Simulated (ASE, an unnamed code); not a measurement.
# R-3 (COD entry) BaTiB2O6, displaced supercell (120 atoms) in motion

Wanted: a short trajectory of R-3 (COD entry) BaTiB2O6, displaced supercell (120 atoms) with its pair distributions.

Program: the unnamed code. Level of theory: Kohn-Sham DFT, PBE, PAW (set soft_2), plane waves. Results are calculated unless marked as measured.

## 1. Set-up

The cell holds 120 atoms: 12 Ba, 12 Ti, 24 B and 72 O. Its edges and angles: a = 10.041 Å, b = 10.085 Å, c = 16.384 Å, α = 90.0°, β = 90.0°, γ = 120.4°. It derives from BaTiB2O6 (R-3, COD entry), repeated 2×2×1. R-3 (COD entry) BaTiB2O6 (cell 5.021, 5.021, 16.38, 90, 90, 120), 2 x 2 x 1 conventional cells, xy shear strain -1 %; every coordinate displaced by a Gaussian of 0.03 Å.

Limits known from the start: Sampling is at Γ alone, for a cell whose shortest periodic width is 9 Å. Spin–orbit coupling is left out, which matters for the levels of the heavy elements.

## 2. Single point at the start

The forces at the start show how far the geometry lies from a minimum of this functional.

The input, input.yaml:

```yaml
crystal:
  lattice:
    - [10.041, -0.0502, 0.0]
    - [-5.06398, 8.72086, 0.0]
    - [0.0, 0.0, 16.3844]
  atoms:
    - { symbol: Ba, position: [0.00411, 0.00367, 0.00144] }
    - { symbol: Ba, position: [0.33419, 0.16491, 0.33238] }
    - { symbol: Ba, position: [0.16901, 0.33208, 0.66661] }
    - { symbol: Ti, position: [0.16744, 0.33338, 0.16435] }
    [... 110 atom lines left out ...]
    - { symbol: O, position: [0.77305, 0.50799, 0.09911] }
    - { symbol: O, position: [0.99153, 0.76139, 0.0941] }
    - { symbol: O, position: [0.73441, 0.72891, 0.09596] }
    - { symbol: O, position: [0.59943, 0.67294, 0.4329] }
    - { symbol: O, position: [0.82791, 0.93208, 0.43042] }
    - { symbol: O, position: [0.57205, 0.89533, 0.43159] }
kpoints:
  mp_grid: { grid: [1, 1, 1] }
hamiltonian:
  xc: pbe
scf:
  occupations: { method: fermi_dirac, width: 0.025 }
output:
  forces: true
  stress: true
```

The run is started by

```sh
$ dft run input.yaml --threads 4 --pin off --max-ram 8192MiB --backend cpu --events-out ev --progress --plain --runs-dir out
```

The job ended after 20 s (4 threads of Arm Neoverse V2, shared host; peak memory 2.3 GiB; 76 s of CPU time).

Numbers from this run:

```yaml
free_energy: -146140.6506 eV
free_energy_per_atom: -1217.8388 eV/atom
scf_cycles: 10
pressure: 7.033 GPa
r_m_s_force_component: 1.076 eV/Å
longest_force: 6.018 eV/Å
fermi_energy: 8.175 eV
```

The r.m.s. force component of 1.1 eV/Å and the pressure of 7.0 GPa set the starting point.

Length of the force by element:

| element | coordination | atoms | mean length of the force (eV/Å) | spread | least | most |
| --- | --- | --- | --- | --- | --- | --- |
| B | all | 24 | 2.48 | 1.24 | 0.506 | 6.02 |
| Ba | all | 12 | 0.345 | 0.156 | 0.102 | 0.578 |
| O | all | 72 | 1.46 | 0.901 | 0.0771 | 3.67 |
| Ti | all | 12 | 1.17 | 0.411 | 0.493 | 1.88 |

## 3. Dynamics started at 900 K

Without a thermostat the total energy must stay constant, which tests forces and time step. The time step is 1.0 fs.

input.yaml: that of step 2 with these lines changed.

```diff
@@ -16 +16,8 @@
   stress: true
+md:
+  timestep: 1.0
+  n_steps: 160
+  ensemble: nve
+  temperature: 900
+  initial_velocities: maxwell_boltzmann
+  seed: 2284
```

The job ended after 34 min (4 threads; peak memory 2.5 GiB; 2.2 h of CPU time).

The program notes that the SCF threshold is loose for the stress and it switched symmetry off.

The trajectory, sampled:

| time (fs) | T (K) | potential (meV/atom) | conserved (meV/atom) |
| --- | --- | --- | --- |
| 0.0 | 900 | 0.0 | 0.00 |
| 11.0 | 632 | 34.4 | 0.11 |
| 21.0 | 604 | 38.0 | 0.04 |
| 32.0 | 489 | 52.8 | 0.07 |
| 43.0 | 527 | 48.0 | 0.09 |
| 53.0 | 676 | 28.8 | 0.03 |
| 64.0 | 596 | 39.1 | 0.08 |
| 75.0 | 619 | 36.0 | 0.04 |
| 85.0 | 506 | 50.6 | 0.09 |
| 96.0 | 579 | 41.2 | 0.05 |
| 107.0 | 606 | 37.7 | 0.03 |
| 117.0 | 621 | 35.8 | 0.07 |
| 128.0 | 608 | 37.5 | 0.06 |
| 139.0 | 613 | 36.8 | 0.05 |
| 149.0 | 628 | 34.9 | 0.05 |
| 160.0 | 644 | 32.9 | 0.05 |

Mean square displacement from the first frame to the last: Ba 0.044 Å², Ti 0.030 Å², B 0.027 Å², O 0.054 Å².

Mean square displacement against time lag:

| time lag (fs) | B (Å²) | Ba (Å²) | O (Å²) | Ti (Å²) |
| --- | --- | --- | --- | --- |
| 1.0 | 1.6e-4 | 6.5e-6 | 9.7e-5 | 3.2e-5 |
| 4.0 | 0.00244 | 1.0e-4 | 0.00151 | 5.0e-4 |
| 7.0 | 0.00682 | 3.1e-4 | 0.00445 | 0.00149 |
| 10.0 | 0.0122 | 6.2e-4 | 0.00858 | 0.00296 |
| 14.0 | 0.0188 | 0.00119 | 0.0153 | 0.00553 |
| 17.0 | 0.0225 | 0.00172 | 0.0208 | 0.00783 |
| 20.0 | 0.0250 | 0.00233 | 0.0265 | 0.0104 |
| 24.0 | 0.0274 | 0.00326 | 0.0341 | 0.0140 |
| 27.0 | 0.0291 | 0.00404 | 0.0397 | 0.0168 |
| 30.0 | 0.0311 | 0.00487 | 0.0454 | 0.0196 |
| 33.0 | 0.0332 | 0.00575 | 0.0511 | 0.0224 |
| 37.0 | 0.0356 | 0.00698 | 0.0584 | 0.0258 |
| 40.0 | 0.0364 | 0.00795 | 0.0637 | 0.0282 |
| 43.0 | 0.0364 | 0.00895 | 0.0686 | 0.0303 |
| 47.0 | 0.0355 | 0.0103 | 0.0745 | 0.0327 |
| 50.0 | 0.0352 | 0.0114 | 0.0784 | 0.0341 |
| 53.0 | 0.0358 | 0.0124 | 0.0818 | 0.0352 |
| 56.0 | 0.0377 | 0.0135 | 0.0847 | 0.0359 |
| 60.0 | 0.0418 | 0.0150 | 0.0881 | 0.0364 |
| 63.0 | 0.0453 | 0.0161 | 0.0901 | 0.0364 |
| 66.0 | 0.0483 | 0.0172 | 0.0919 | 0.0362 |
| 70.0 | 0.0504 | 0.0187 | 0.0937 | 0.0357 |
| 73.0 | 0.0502 | 0.0199 | 0.0946 | 0.0352 |
| 76.0 | 0.0487 | 0.0210 | 0.0952 | 0.0346 |
| 80.0 | 0.0453 | 0.0225 | 0.0951 | 0.0337 |

Over the second half of 160 fs the temperature averages 596 K, rising from about 548 to 629 K (means over the first and last quarter of that half). The conserved energy stays within 0.13 meV/atom. From first frame to last O has the largest mean square displacement, 0.054 Å² at the end; the farthest move is 0.44 Å. The mean temperature of 596 K lies well off the 900 K of the input: without a thermostat, part of the starting kinetic energy flows into potential energy (about half from a start near a minimum). The count of bonds goes from 288 in the first frame to 290 in the last, by one set of cutoffs: 0 pairs passed out of them and 2 came within. The run spans 0.16 ps, too short for its means to be equilibrium values.

## 4. Local order late in the run

The g(r) is a mean over the second half; what follows it is taken at the last frame.

Bonds before and after, by the cutoffs listed below:

| pair | bonds before | bonds after | mean before (Å) | mean after (Å) | spread before (Å) | spread after (Å) |
| --- | --- | --- | --- | --- | --- | --- |
| O-B | 72 | 72 | 1.371 | 1.382 | 0.044 | 0.044 |
| O-Ba | 144 | 146 | 2.971 | 2.980 | 0.138 | 0.260 |
| O-Ti | 72 | 72 | 1.927 | 1.964 | 0.039 | 0.087 |

Density 4.22 g/cm³, 11.92 Å³ an atom.

Mean of 15 frames. Pair distribution functions g(r), in bins of 0.2 Å:

| r (Å) | total | O-O | O-B | O-Ba | O-Ti | B-B | B-Ba |
| --- | --- | --- | --- | --- | --- | --- | --- |
| 1.20 | 0.06 | 0.00 | 0.26 | 0.00 | 0.00 | 0.00 | 0.00 |
| 1.40 | 2.90 | 0.00 | 12.06 | 0.00 | 0.00 | 0.00 | 0.00 |
| 1.60 | 0.03 | 0.00 | 0.14 | 0.00 | 0.00 | 0.00 | 0.00 |
| 1.80 | 0.37 | 0.00 | 0.00 | 0.00 | 3.09 | 0.00 | 0.00 |
| 2.00 | 1.00 | 0.00 | 0.00 | 0.00 | 8.35 | 0.00 | 0.00 |
| 2.20 | 0.20 | 0.27 | 0.00 | 0.00 | 0.86 | 0.00 | 0.00 |
| 2.40 | 0.91 | 2.49 | 0.00 | 0.12 | 0.00 | 0.00 | 0.00 |
| 2.60 | 0.75 | 1.29 | 0.05 | 2.22 | 0.00 | 0.00 | 0.00 |
| 2.80 | 1.34 | 2.25 | 0.25 | 3.83 | 0.00 | 0.00 | 0.00 |
| 3.00 | 1.06 | 1.07 | 0.62 | 1.92 | 0.00 | 0.00 | 0.52 |
| 3.20 | 1.17 | 0.55 | 1.10 | 1.57 | 0.02 | 0.05 | 5.62 |
| 3.40 | 0.92 | 0.36 | 1.60 | 0.87 | 0.27 | 0.95 | 5.45 |
| 3.60 | 1.07 | 0.61 | 2.11 | 0.46 | 0.94 | 2.48 | 1.94 |
| 3.80 | 1.37 | 1.24 | 1.79 | 0.46 | 1.71 | 1.73 | 1.56 |
| 4.00 | 1.33 | 1.54 | 0.92 | 0.81 | 1.73 | 0.24 | 0.92 |
| 4.20 | 0.97 | 0.99 | 0.65 | 1.07 | 1.54 | 1.37 | 0.11 |
| 4.40 | 0.77 | 0.76 | 0.17 | 1.65 | 1.04 | 1.69 | 0.00 |
| 4.60 | 0.76 | 0.68 | 0.63 | 1.76 | 0.97 | 0.57 | 0.00 |
| 4.80 | 0.91 | 0.80 | 1.54 | 1.01 | 0.50 | 0.81 | 0.00 |
| 5.00 | 1.29 | 1.34 | 1.76 | 0.48 | 0.60 | 3.53 | 0.00 |
| 5.20 | 0.80 | 0.94 | 0.90 | 0.45 | 0.72 | 1.31 | 0.00 |
| 5.40 | 0.69 | 0.97 | 0.51 | 1.03 | 0.74 | 0.03 | 0.00 |
| 5.60 | 0.85 | 1.04 | 0.68 | 1.02 | 1.46 | 0.00 | 0.09 |
| 5.80 | 0.96 | 1.06 | 1.04 | 0.54 | 1.27 | 0.08 | 0.95 |
| 6.00 | 1.06 | 1.14 | 1.16 | 0.27 | 0.71 | 1.36 | 2.23 |
| 6.20 | 1.23 | 1.21 | 1.12 | 0.56 | 0.50 | 3.14 | 3.88 |
| 6.40 | 1.17 | 1.03 | 0.90 | 0.94 | 1.32 | 1.18 | 3.13 |
| 6.60 | 1.13 | 0.93 | 0.81 | 1.50 | 1.57 | 0.87 | 0.74 |

Bonds by pair of elements; cutoffs follow the first minimum of g(r), held within bounds set by covalent radii, and pairs that aren't listed don't count as bonded:

| pair A-B | cutoff (Å) | bonds | mean length (Å) | spread (Å) | shortest (Å) | B about A | A about B |
| --- | --- | --- | --- | --- | --- | --- | --- |
| O-B | 1.83 | 72 | 1.38 | 0.044 | 1.30 | 1 | 3 |
| O-Ba | 3.73 | 146 | 2.98 | 0.26 | 2.50 | 2.03 | 12.2 |
| O-Ti | 2.64 | 72 | 1.96 | 0.087 | 1.81 | 1 | 6 |

How many atoms have how many bonded neighbours:

| element | mean | 3 | 4 | 5 | 6 | 12 | 13 |
| --- | --- | --- | --- | --- | --- | --- | --- |
| B | 3 | 24 | 0 | 0 | 0 | 0 | 0 |
| Ba | 12.2 | 0 | 0 | 0 | 0 | 10 | 2 |
| O | 4.03 | 0 | 70 | 2 | 0 | 0 | 0 |
| Ti | 6 | 0 | 0 | 0 | 12 | 0 | 0 |

Bond angles (no mean is given where the spread exceeds 20°):

| angle | count | mean (°) | spread (°) |
| --- | --- | --- | --- |
| O-Ti-O | 180 | - | - |
| B-O-Ba | 146 | 93 | 9.9 |
| Ba-O-Ti | 146 | 106 | 8.9 |
| Ba-O-Ba | 76 | 116 | 6.7 |
| B-O-Ti | 72 | 136 | 8.2 |

Oxygen atoms by the number of network formers (Si, P, Ge, B, Al, As, Ga) bound to them:

| network formers bound to O | O atoms | per cent |
| --- | --- | --- |
| 0 | 0 | 0 |
| 1 | 72 | 100 |

Network units: each former by its oxygen neighbours and how many of them bridge to another former:

| former | O neighbours | bridging O | atoms |
| --- | --- | --- | --- |
| B | 3 | 0 | 24 |

Bond length by coordination (bonds to H left out):

| element | coordination | atoms | mean bond length (Å) |
| --- | --- | --- | --- |
| Ba | 12 | 10 | 2.97 |
| Ba | 13 | 2 | 3.02 |
| O | 4 | 70 | 2.32 |
| O | 5 | 2 | 2.69 |

Rings of the network by King's shortest-path rule, up to 12 atoms, one path for each pair of neighbours; H, halogens, alkali and alkaline-earth atoms are left out, and the last column divides by all other atoms, bonded or not:

| ring size (atoms) | rings | per network atom |
| --- | --- | --- |
| 8 | 36 | 0.333 |
| 12 | 52 | 0.481 |

For some of the pairs, g(r) has its first main peak near 1.38 Å (O-B), 2.76 Å (O-Ba), 1.94 Å (O-Ti), 3.71 Å (B-B) and 3.29 Å (B-Ba). With the cutoffs above, all B atoms have 3, 83 % of Ba atoms have 12, 97 % of O atoms have 4 and all Ti atoms have 6 bonded neighbours. Counting bonds to B alone, not to Ti, 0 % of the oxygens join two of these atoms and 100 % one. The commonest B unit has 3 oxygens, 0 of them shared with other formers (24 of 24 atoms). Rings of 12 atoms are the most common (59 % of those counted); sizes run from 8 to 12, where the search stops.

## 5. Single point at the last frame

The last frame is solved again with fuller output, to read the electronic structure of a thermally displaced geometry.

The input, input.yaml:

```yaml
crystal:
  lattice:
    - [10.041, -0.0502, 0.0]
    - [-5.06398, 8.72086, 0.0]
    - [0.0, 0.0, 16.3844]
  atoms:
    - { symbol: Ba, position: [0.99968, 0.98288, 0.0012] }
    - { symbol: Ba, position: [0.32732, 0.18678, 0.33038] }
    - { symbol: Ba, position: [0.15457, 0.33395, 0.67176] }
    - { symbol: Ti, position: [0.17646, 0.33421, 0.15774] }
    [... 110 atom lines left out ...]
    - { symbol: O, position: [0.80044, 0.51106, 0.09396] }
    - { symbol: O, position: [0.00981, 0.77749, 0.10636] }
    - { symbol: O, position: [0.73991, 0.72111, 0.10436] }
    - { symbol: O, position: [0.591, 0.67329, 0.4185] }
    - { symbol: O, position: [0.80779, 0.93378, 0.42335] }
    - { symbol: O, position: [0.55073, 0.88048, 0.43482] }
kpoints:
  mp_grid: { grid: [1, 1, 1] }
hamiltonian:
  xc: pbe
scf:
  occupations: { method: fermi_dirac, width: 0.025 }
output:
  forces: true
  stress: true
  populations: intrinsic
  dos:
    method: { smearing: { sigma: 0.08 } }
    de: 0.1
    projected: { site_lists: { B: [B], Ba: [Ba], O: [O], Ti: [Ti] } }
  eigenvalues: true
  write_density: true
  write_potential: true
  volumetric_format: npy
```

Wall time 36 s (4 threads); peak memory 2.3 GiB.

The run gave:

```
free energy                                      : -146136.7024 eV
free energy per atom                             : -1217.8059 eV/atom
SCF cycles                                       : 11
pressure                                         : 4.554 GPa
r.m.s. force component                           : 1.096 eV/Å
longest force                                    : 4.434 eV/Å
Fermi energy                                     : 8.081 eV
gap (highest filled to lowest empty level) : 2.224 eV
```

Neighbours are counted within 1.83 Å (O-B), 3.73 Å (O-Ba), 2.64 Å (O-Ti), the cutoffs taken from the dynamics.

Length of the force by element and coordination:

| element | coordination | atoms | mean length of the force (eV/Å) | spread | least | most |
| --- | --- | --- | --- | --- | --- | --- |
| B | all | 24 | 2.37 | 0.920 | 1.01 | 4.43 |
| Ba | all | 12 | 0.532 | 0.256 | 0.238 | 1.03 |
| Ba | 12 | 10 | 0.492 | 0.256 | 0.238 | 1.03 |
| Ba | 13 | 2 | 0.731 | 0.136 | 0.596 | 0.867 |
| O | all | 72 | 1.59 | 0.831 | 0.119 | 3.96 |
| O | 4 | 70 | 1.61 | 0.833 | 0.119 | 3.96 |
| O | 5 | 2 | 0.927 | 0.348 | 0.579 | 1.27 |
| Ti | all | 12 | 1.69 | 0.735 | 0.537 | 3.38 |

Intrinsic-atomic-orbital charges by element and coordination:

| element | coordination | atoms | mean charge (e) | spread | least | most |
| --- | --- | --- | --- | --- | --- | --- |
| B | all | 24 | 0.466 | 0.0136 | 0.440 | 0.506 |
| Ba | all | 12 | 1.85 | 0.0045 | 1.84 | 1.86 |
| Ba | 12 | 10 | 1.85 | 0.0044 | 1.84 | 1.86 |
| Ba | 13 | 2 | 1.85 | 0.0034 | 1.85 | 1.86 |
| O | all | 72 | -0.697 | 0.0458 | -0.787 | -0.598 |
| O | 4 | 70 | -0.697 | 0.0464 | -0.787 | -0.598 |
| O | 5 | 2 | -0.694 | 0.0201 | -0.714 | -0.674 |
| Ti | all | 12 | 1.40 | 0.013 | 1.37 | 1.42 |

States in the cell by windows of 1 eV, zero at the Fermi level; the larger projections on atomic orbitals stand beside the total:

| from (eV) | to (eV) | total | O p | Ti d | B p | Ba p |
| --- | --- | --- | --- | --- | --- | --- |
| -18 | -17 | 3.3 | 0.0 | 0.1 | 0.6 | 0.0 |
| -17 | -12 | 0.0 | 0.0 | 0.0 | 0.0 | 0.0 |
| -12 | -11 | 72.0 | 3.4 | 0.2 | 0.7 | 66.9 |
| -11 | -9 | 0.0 | 0.0 | 0.0 | 0.0 | 0.0 |
| -9 | -8 | 13.1 | 9.1 | 1.0 | 0.2 | 0.1 |
| -8 | -7 | 38.4 | 27.4 | 2.7 | 1.8 | 0.2 |
| -7 | -6 | 61.5 | 42.9 | 5.3 | 7.6 | 0.6 |
| -6 | -5 | 72.6 | 52.1 | 2.2 | 11.7 | 1.2 |
| -5 | -4 | 40.4 | 31.1 | 5.6 | 1.8 | 0.4 |
| -4 | -3 | 79.5 | 69.1 | 5.1 | 1.4 | 0.7 |
| -3 | -2 | 83.1 | 77.6 | 1.7 | 0.7 | 0.8 |
| -2 | -1 | 43.4 | 41.5 | 0.6 | 0.2 | 0.2 |
| -1 | 0 | 0.1 | 0.1 | 0.0 | 0.0 | 0.0 |
| 0 | 1 | 0.1 | 0.0 | 0.1 | 0.0 | 0.0 |
| 1 | 2 | 57.4 | 7.5 | 46.2 | 1.7 | 0.0 |
| 2 | 3 | 17.9 | 3.0 | 13.0 | 0.8 | 0.0 |
| 3 | 4 | 22.2 | 3.0 | 10.1 | 3.4 | 0.0 |
| 4 | 5 | 49.1 | 8.8 | 17.4 | 5.7 | 0.0 |

The curve was stored every 0.10 eV, coarse against its broadening of 0.08 eV, so these counts are rough.

Between -26 and -18 eV lie 142 more states.

The stored curve holds about 649 of the 768 electrons; the rest, give or take the few that broadening carries across the Fermi level, lie in deeper levels below its range.

The levels nearest the highest filled one (over half full), pooled over k-points and spins:

| level less the highest filled one (eV) | occupation |
| --- | --- |
| -0.393 | 2 |
| -0.350 | 2 |
| -0.318 | 2 |
| -0.144 | 2 |
| -0.0032 | 2 |
| 0 | 2 |
| 2.22 | 0 |
| 2.24 | 0 |
| 2.32 | 0 |
| 2.38 | 0 |
| 2.40 | 0 |
| 2.45 | 0 |

Mean intrinsic-atomic-orbital charges: B +0.47, Ba +1.85, O -0.70, Ti +1.40 e. The largest share in the top eV of filled states is O p (97 % of the projected weight), and in the lowest eV of empty states Ti d (82 % of the projected weight).

## 6. Results

```yaml
mean_temperature_second_half: 596.5 K
temperature_swing_second_half: 39.41 K
mean_pressure_second_half: 5.119 GPa
slope_of_the_conserved_energy_against_time_by_least_squares: 0.0415 meV/atom/ps
free_energy_per_atom: -1217.8059 eV/atom
density: 4.218 g/cm³
pressure: 4.554 GPa
r_m_s_force_component: 1.096 eV/Å
spacing_of_highest_filled_and_lowest_empty_level: 2.224 eV
wall_time_of_the_3_dft_runs: 34 min
```

In words: Over the second half of 160 fs the temperature averages 596 K, rising from about 548 to 629 K (means over the first and last quarter of that half). The conserved energy stays within 0.13 meV/atom. The mean temperature of 596 K lies well off the 900 K of the input: without a thermostat, part of the starting kinetic energy flows into potential energy (about half from a start near a minimum). The count of bonds goes from 288 in the first frame to 290 in the last, by one set of cutoffs: 0 pairs passed out of them and 2 came within. The run spans 0.16 ps, too short for its means to be equilibrium values. With the cutoffs above, all B atoms have 3, 83 % of Ba atoms have 12, 97 % of O atoms have 4 and all Ti atoms have 6 bonded neighbours. Counting bonds to B alone, not to Ti, 0 % of the oxygens join two of these atoms and 100 % one.

Between filled and empty levels lie 2.22 eV at Γ alone; the mesh holds the band edges only if they fold onto it, so the gap at this level can be narrower or closed.

What to keep in mind: The pressure of 4.6 GPa is that of one thermal frame at a volume set beforehand, without the kinetic term.

[Logs are printed without paths, hosts, clocks, repeated set-up lines and the standing remarks that a program may print on its own settings, such as how far it seeks lower states.]

[Hosts, paths, dates, database ids (printed as entryN), source tags and the programs' standing remarks are cut or masked in the printed files.]
